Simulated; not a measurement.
# Charge state −1 of V_C in SiC (F-43m), part 2 of 2

Aim: the structure, spin and electronic states of V_C in SiC (F-43m) with charge −1. The model is a cell of 64 host atoms with 1 C taken out.

Plane-wave PAW DFT, r2SCAN; relaxation and single points of a defect supercell at fixed charge in a uniform background.

So far: Set-up; Relaxing the atoms, r2SCAN.

**2. Relaxing the atoms, r2SCAN (continued)**

Level of this step: plane-wave PAW DFT, r2SCAN; relaxation of all atoms of a defect supercell at fixed charge in a uniform background; PAW set soft_1.

Step by step:

| step | energy less that of the first step (eV) | largest force component (eV/Å) |
| --- | --- | --- |
| 1 | 0.0000 | 2.1515 |
| 2 | -1.5260 | 1.4041 |
| 3 | -2.0872 | 0.3470 |
| 4 | -2.1354 | 0.3061 |
| 5 | -2.1525 | 0.1473 |
| 6 | -2.1603 | 0.0921 |
| 7 | -2.1703 | 0.1554 |
| 8 | -2.0552 | 0.8815 |
| 9 | -2.1928 | 0.1933 |
| 10 | -2.2209 | 0.1435 |
| 11 | -2.2130 | 0.3009 |
| 12 | -2.2321 | 0.0964 |
| 13 | -2.2368 | 0.1399 |
| 14 | -2.2411 | 0.0972 |
| 15 | -2.2452 | 0.0906 |
| 16 | -2.2469 | 0.0734 |
| 17 | -2.2476 | 0.0192 |
| 18 | -2.2476 | 0.0192 |

Relaxation steps 8, 11 were tried and not accepted.

The atoms that moved most (Å, from the sites as typed, ahead of the random displacement, the mean shift of all atoms taken out):

| atom | dx | dy | dz | length |
| --- | --- | --- | --- | --- |
| Si33 | -0.200 | 0.176 | 0.059 | 0.272 |
| Si11 | 0.168 | -0.181 | 0.079 | 0.259 |
| C13 | 0.085 | -0.089 | 0.011 | 0.123 |
| C37 | -0.088 | 0.084 | 0.007 | 0.122 |
| Si56 | -0.042 | -0.046 | -0.033 | 0.070 |
| Si18 | 0.049 | 0.033 | -0.030 | 0.066 |
| Si35 | -0.034 | 0.034 | -0.004 | 0.048 |
| C5 | -0.024 | -0.021 | 0.034 | 0.047 |

The largest force component ends at 0.0192 eV/Å, within the tolerance of 0.02 eV/Å. The energy fell by 2.25 eV, counted from the randomly displaced start.

The atoms nearest to the centre after the run:

| atom | distance (Å) |
| --- | --- |
| Si33 | 1.713 |
| Si11 | 1.740 |
| Si18 | 1.857 |
| Si56 | 1.861 |
| C13 | 2.957 |
| C37 | 2.959 |
| C6 | 3.069 |
| C45 | 3.085 |
| C36 | 3.094 |
| C14 | 3.105 |
| C20 | 3.106 |
| C7 | 3.111 |
| C5 | 3.116 |
| C22 | 3.118 |
| C30 | 3.124 |
| C52 | 3.129 |

**3. Levels and charges at this geometry**

The relaxed structure is kept and the sampling changed to a 2×2×2 shifted mesh. This run also reports how far each state near the gap is spread, and the spin density at the nuclei.

The sampling is now a 2×2×2 shifted mesh.

Input file qm1_M1.point/input.yaml:

```yaml
crystal:
  checkpoint: "../qm1_M1.relax.run"
  host: checkpoint
total_charge: -1
basis:
  ecutwfc: 500
  xc_grid: 2
hamiltonian:
  xc: r2scan
  pseudopotentials: { kind: paw, paw: { folder: soft_1 } }
kpoints:
  mp_grid: { grid: [2, 2, 2], shift: [0.5, 0.5, 0.5] }
magnetization:
  spin_polarized: true
  initial_magnetization: 1
  spin_locking: { lock_magnetization: hard }
scf:
  occupations: { method: fermi_dirac, width: 0.01 }
  max_iter: 80
output:
  forces: true
  eigenvalues: true
  charged_corrections:
    epsilon: 7.06
    static_epsilon: 10.43
    defect_position: [0.375, 0.375, 0.375]
  eigenstates: { localisation: true }
  populations: true
  efg: {}
checkpoint:
  read: "../qm1_M1.relax.run"
  write: "../qm1_M1.point.run"
  compress: false
  write_wavefunctions: false
  write_every: 100000
```

Run with:

```bash
> dft run input.yaml --threads 8 --pin off --max-ram 15073MiB --backend cpu --events-out ev --progress --plain --runs-dir out
```

Numbers of over 12 decimals in the logs are rounded to 6 here.

The program printed:

```text
[...]
crystal.checkpoint: the structure is that of <dir>, a `relax` run, at its step 18: its result, under r2scan at a charge of -1 e; 63 atoms read, 0 with a starting moment; crystal.structure_sha256 for this input is
[...]
Crystal: 63 atoms, lattice volume = 661.501 Å³
Basis set: ecut = 500 eV, 16831 PW (Γ), exchange–correlation on 128×128×128 points (8 copies of the dense FFT grid, shifted against one another)
Bands: 190, of which v1, the nominal top of the filled ones, is band 127 counted from 1 (126 counted from 0)
Symmetry: 1 space group operations
[...]
k-points: 4 of 8 (time reversal used)
[...]
Stability of the state it starts from, as read at its close in the collinear treatment: not read, because the mixer in use, unlike msr1, does not test its closes by its own steps (another_mixer); its run was given moments
Starting moments: Σ|m| = 1 μB on 63 of 63 sites; this step starts from the density that it was given
[...]
SCF iter  13: F=-28254.482279 eV  HF=-28254.482279 eV  |F-HF|=1.82e-10  |Δ(HF+E_count)|=   1.49e-8  Δρ=4.78e-7 (↑4.62e-7 ↓4.78e-7)  dr2=5.66e-9  dr2_τ=2.35e-11  dr2_m=1.89e-10  M=1.000 μB ∫|m|=1.191 μB  ethr=1.12e-11  ⟨swp⟩=4.4  Hψ=4742  notcnv=0
SCF 1 converged in 13 iterations: F = -28254.482279 eV  dr2 = 5.66e-9
[...]
this state was not tested for a lower state beside it, because the mixer in use, unlike msr1, does not test its closes by its own steps (another_mixer; see scf.mixing.algorithm and scf.lower_state_search)
SCF converged after 13 iterations
Magnetization: 1.0000 μB (127.0000 up, 126.0000 down)
Absolute magnetization: 1.1950 μB (∫|ρ↑−ρ↓|, with the PAW one-centre terms)
[...]
Per-site moments (μB) at R_I (Å): [(0.000146961, 0.777528), (1.1449250194324515e-5, 0.775046), (7.029257774027318e-5, 0.774074), [... 60 left out ...]
Free energy (F): -28254.482279 eV
[...]
Internal energy: -28254.482279 eV  (E = F + TS)
E sigma→0 (E₀):  -28254.482279 eV
Fermi energy:    11.365234 (↑ 11.365234, ↓ 11.226217) eV
[...]
--- Forces (eV/Å), atoms counted from 1 ---
  atom   1  Si    -0.03174877    -0.02929865     0.05762489
  atom   2  Si    -0.05657805    -0.05460260    -0.00107068
  [... 3 atoms left out ...]
  atom   6  C     -0.03728957    -0.02210040     0.06340310
  [... 4 atoms left out ...]
  atom  11  Si     0.15186237     0.13187530    -0.01856079
  [... 1 atom left out ...]
  atom  13  C      0.01784193     0.03921907     0.02452368
  atom  14  C      0.00562991     0.09881109     0.01645155
  [... 3 atoms left out ...]
  atom  18  Si     0.06813368    -0.01266706    -0.00136244
  [... 14 atoms left out ...]
  atom  33  Si     0.06374017     0.06480375    -0.02771284
  [... 2 atoms left out ...]
  atom  36  C      0.09285344     0.00768521     0.00210532
  atom  37  C      0.04666159     0.02690565     0.03743217
  [... 7 atoms left out ...]
  atom  45  C     -0.04153395    -0.04708472    -0.03277613
  [... 10 atoms left out ...]
  atom  56  Si     0.00003789     0.06485003     0.03081907
  [... 7 atoms left out ...]
  max |Σ_I F_I| component: 2.65e-3 eV/Å
--- PAW observables at the nuclei: V_zz in 10²¹ V/m², potentials from the cell's mean, atoms counted from 1 ---
  [... 10 lines on atoms farther from the defect left out ...]
  atom   6  C  V_zz =    +0.325123   η = 0.3226   by run symmetry: allowed
            electrostatic potential = -418.367533 V   contact ρ = 865.650967 e/Å³   contact ρ_s (e/Å³): all electrons +0.326453, valence +0.353861
  [... 8 lines on atoms farther from the defect left out ...]
  atom  11  Si V_zz =    +3.081564   η = 0.3475   by run symmetry: allowed
[...]
atom  13  C  V_zz =    +1.422996   η = 0.0719   by run symmetry: allowed
[...]
atom  14  C  V_zz =    -0.278103   η = 0.3702   by run symmetry: allowed
[...]
atom  18  Si V_zz =    +1.111212   η = 0.9119   by run symmetry: allowed
[...]
atom  33  Si V_zz =    +3.089000   η = 0.3393   by run symmetry: allowed
[...]
atom  36  C  V_zz =    -0.327599   η = 0.7978   by run symmetry: allowed
[...]
atom  37  C  V_zz =    +1.437088   η = 0.0559   by run symmetry: allowed
[...]
atom  45  C  V_zz =    +0.399428   η = 0.2999   by run symmetry: allowed
[...]
atom  56  Si V_zz =    -1.639152   η = 0.7020   by run symmetry: allowed
[...]
--- Charged-cell corrections in eV (Makov–Payne, q = -1.000 e, ε = 7.060 of the electrons, 10.430 with the ions) ---
[...]
E_corr1          = +0.332082  (monopole, q²α_M/2εL)
  F Makov-Payne    = n/a  (the rows are of the electrons' constant alone; dft place-levels tells what screens the charge)
[...]
--- Band table (eV; the first three rows and the last of 8) ---
[...]
[... further k-points left out ...]
--- Löwdin populations: 63 sites ---
  site symbol       q [e]    m [muB]
     0     Si      2.9591     0.0011
     1     Si      2.9547    -0.0012
  [... 3 atoms left out ...]
     5      C      4.9570     0.0492
  [... 4 atoms left out ...]
    10     Si      3.2832     0.0388
  [... 1 atom left out ...]
    12      C      4.9280    -0.0038
    13      C      4.9719     0.0246
  [... 3 atoms left out ...]
    17     Si      3.3941     0.2898
  [... 14 atoms left out ...]
    32     Si      3.2837     0.0421
  [... 2 atoms left out ...]
    35      C      4.9708     0.0251
    36      C      4.9285    -0.0035
  [... 7 atoms left out ...]
    44      C      4.9570     0.0491
  [... 10 atoms left out ...]
    55     Si      3.4157     0.2693
  [... 7 atoms left out ...]
  spilling = 0.010501 (of n_electrons = 253.000000)
```

Elapsed: 2.9 min, on 8 threads of Arm Neoverse N1, shared host; peak memory 5.7 GiB.

The column dr2 measures how far the density is from self-consistency, as an energy; F and HF (Harris–Foulkes) agree once it is small.

Under r2SCAN at a 2×2×2 shifted mesh the largest force component on this structure is 0.15 eV/Å, so it isn't at rest in these settings.

From eigenstates.tsv, first k-point; energies on the run's zero. The participation number counts the atoms that a state is spread over, of 63; bands count from 0.

| spin | band | energy (eV) | occupation | participation | largest share on | share |
| --- | --- | --- | --- | --- | --- | --- |
| down | 120 | 8.460 | 1.00 | 34.2 | C63 | 0.08 |
| down | 121 | 8.502 | 1.00 | 34.5 | C63 | 0.08 |
| down | 122 | 8.671 | 1.00 | 42.1 | C37 | 0.04 |
| down | 123 | 8.921 | 1.00 | 42.3 | C39 | 0.04 |
| down | 124 | 8.949 | 1.00 | 41.9 | C47 | 0.05 |
| down | 125 | 10.738 | 1.00 | 13.1 | Si56 | 0.19 |
| down | 126 | 11.697 | 0.00 | 31.7 | Si18 | 0.10 |
| down | 127 | 11.904 | 0.00 | 55.6 | Si33 | 0.04 |
| down | 128 | 11.919 | 0.00 | 42.3 | Si18 | 0.09 |
| down | 129 | 12.265 | 0.00 | 42.5 | Si18 | 0.08 |
| down | 130 | 12.383 | 0.00 | 12.4 | Si11 | 0.18 |
| up | 121 | 8.479 | 1.00 | 33.8 | C63 | 0.08 |
| up | 122 | 8.662 | 1.00 | 42.1 | C37 | 0.04 |
| up | 123 | 8.910 | 1.00 | 42.3 | C15 | 0.04 |
| up | 124 | 8.929 | 1.00 | 41.6 | C47 | 0.05 |
| up | 125 | 10.504 | 1.00 | 10.0 | Si56 | 0.25 |
| up | 126 | 10.984 | 1.00 | 10.1 | Si18 | 0.26 |
| up | 127 | 11.809 | 0.00 | 46.8 | Si33 | 0.06 |
| up | 128 | 11.832 | 0.00 | 54.2 | Si18 | 0.05 |
| up | 129 | 12.119 | 0.00 | 59.1 | Si1 | 0.03 |
| up | 130 | 12.184 | 0.00 | 17.4 | Si33 | 0.14 |
| up | 131 | 13.169 | 0.00 | 55.9 | Si11 | 0.03 |

Under r2SCAN at the first k-point of a 2×2×2 shifted mesh, the highest filled state is spin up, spread over 10 of 63 atoms, and the lowest empty one, 0.71 eV above it, is spin down, spread over 32 of 63 atoms.

Löwdin populations of the atoms near the centre, and their excess over far atoms of the same element, which can also hold differences between inequivalent host sites (the log counts sites from 0):

| atom | distance from the centre (Å) | electrons | excess |
| --- | --- | --- | --- |
| Si33 | 1.71 | 3.284 | 0.323 |
| Si11 | 1.74 | 3.283 | 0.323 |
| Si18 | 1.86 | 3.394 | 0.434 |
| Si56 | 1.86 | 3.416 | 0.455 |
| C13 | 2.96 | 4.928 | -0.051 |
| C37 | 2.96 | 4.928 | -0.050 |
| C6 | 3.07 | 4.957 | -0.022 |
| C45 | 3.08 | 4.957 | -0.022 |

The largest moments in the atoms' spheres: Si18 0.07, Si56 0.06, C6 0.04, C45 0.04, C14 0.01, C36 0.01 μB.

Isotropic hyperfine couplings from the contact spin densities (Fermi contact term with core polarisation, no dipolar part), the largest:

| atom | isotope | distance from the centre (Å) | contact spin density (e/Å³) | A (MHz) |
| --- | --- | --- | --- | --- |
| Si18 | 29Si | 1.86 | 2.60 | -342.6 |
| Si56 | 29Si | 1.86 | 2.47 | -325.1 |
| C6 | 13C | 3.07 | 0.326 | 54.4 |
| C45 | 13C | 3.08 | 0.307 | 51.2 |
| Si16 | 29Si | 4.74 | 0.238 | -31.4 |
| Si58 | 29Si | 4.75 | 0.215 | -28.3 |
| C47 | 13C | 6.16 | 0.130 | 21.7 |
| C36 | 13C | 3.09 | 0.0881 | 14.7 |
| C14 | 13C | 3.11 | 0.0856 | 14.3 |
| C7 | 13C | 3.11 | 0.0763 | 12.7 |

From the caveats of place-levels on the r2SCAN run of this state at a 2×2×2 shifted mesh, each cut to its opening words:

- charge −1 (1 μB): it parts from the run at its places by a charge that spreads by about 1.8 Å along one vector (1.5 Å or more is wide), by its potential at epsilon 7.06, taken [...]
- charge −1 (1 μB): a band-filling correction moves a carrier to the host's band edge, which changes its energy by -0.298 eV
- charge −1 (1 μB): the host's ions (past the first shell or, of a walk that freed a part, those that it held) aren't shown at rest: they stand up to 0.123 Å off their sites, 0.41 [...]
- charge −1 (1 μB): flagged: stability check not made

**4. Summary of results**

* charge: −1
* total moment: 1.00 μB, locked in the input
* energy gained in the first finished relaxation of this state as set up: 2.25 eV, from the randomly displaced start
* largest displacement from the ideal sites: 0.27 Å
* atoms nearest to the centre: Si 1.71, Si 1.74, Si 1.86, Si 1.86, C 2.96, C 2.96 Å
* highest filled state at the first k-point: spin up, spread over 10 of 63 atoms
* lowest empty state at the first k-point: 0.71 eV above it, spin down, spread over 32 of 63 atoms

At charge −1 the cell relaxes by 2.25 eV from its start (a figure that depends in part on that start) in its first finished relaxation; after the last one (r2SCAN) atoms stand up to 0.27 Å from the ideal sites; at the first k-point the highest filled state is spread over 10 of 63 atoms and the lowest empty one lies 0.71 eV above it. place-levels (r2SCAN) holds charge −1 at 1 μB (lowest) and 3 μB (0.02 eV over the lowest), and puts (0/−1) at 2.04 eV (with band filling) and (−1/−2) at 2.28 eV (with band filling) above the valence top, with a gap of 1.69 eV. The energy fell by 2.248 eV from the randomly displaced start; against the sites as typed, Si33 ends farthest off, by 0.27 Å, once the mean shift is taken out. Against a neutral run at the same places, place-levels reads the difference in charge as wide (1.75 Å where it is widest against the cell, wide from 1.51 Å); the carrier so read can be that of either run. Under r2SCAN at a 2×2×2 shifted mesh, the place-levels run that reads this state adds a band-filling term of -0.30 eV, which it does where it finds carriers beyond a band edge of the host. Under r2SCAN the spin or a carrier reads as spread out; as far as it is, those hyperfine couplings shrink as the cell grows and aren't those of a centre alone. What this leaves open: the images are only 8.7 Å apart; r2SCAN makes the gap too small and tends to spread out bound carriers; force components of up to 0.15 eV/Å remain in a run at the final settings.

[Logs are printed without paths, hosts, clocks, repeated set-up lines and the standing remarks that a program may print on its own settings, such as how far it seeks lower states.]

[Hosts, paths, dates, database ids (printed as entryN), source tags and the programs' standing remarks are cut or masked in the printed files.]

[A defect's name tells the site on which it was built; relaxed atoms can leave that site.]

[For some hosts the program warned that the k-mesh of the response run may be too coarse for force constants and the static dielectric constant; such warnings are not shown here.]
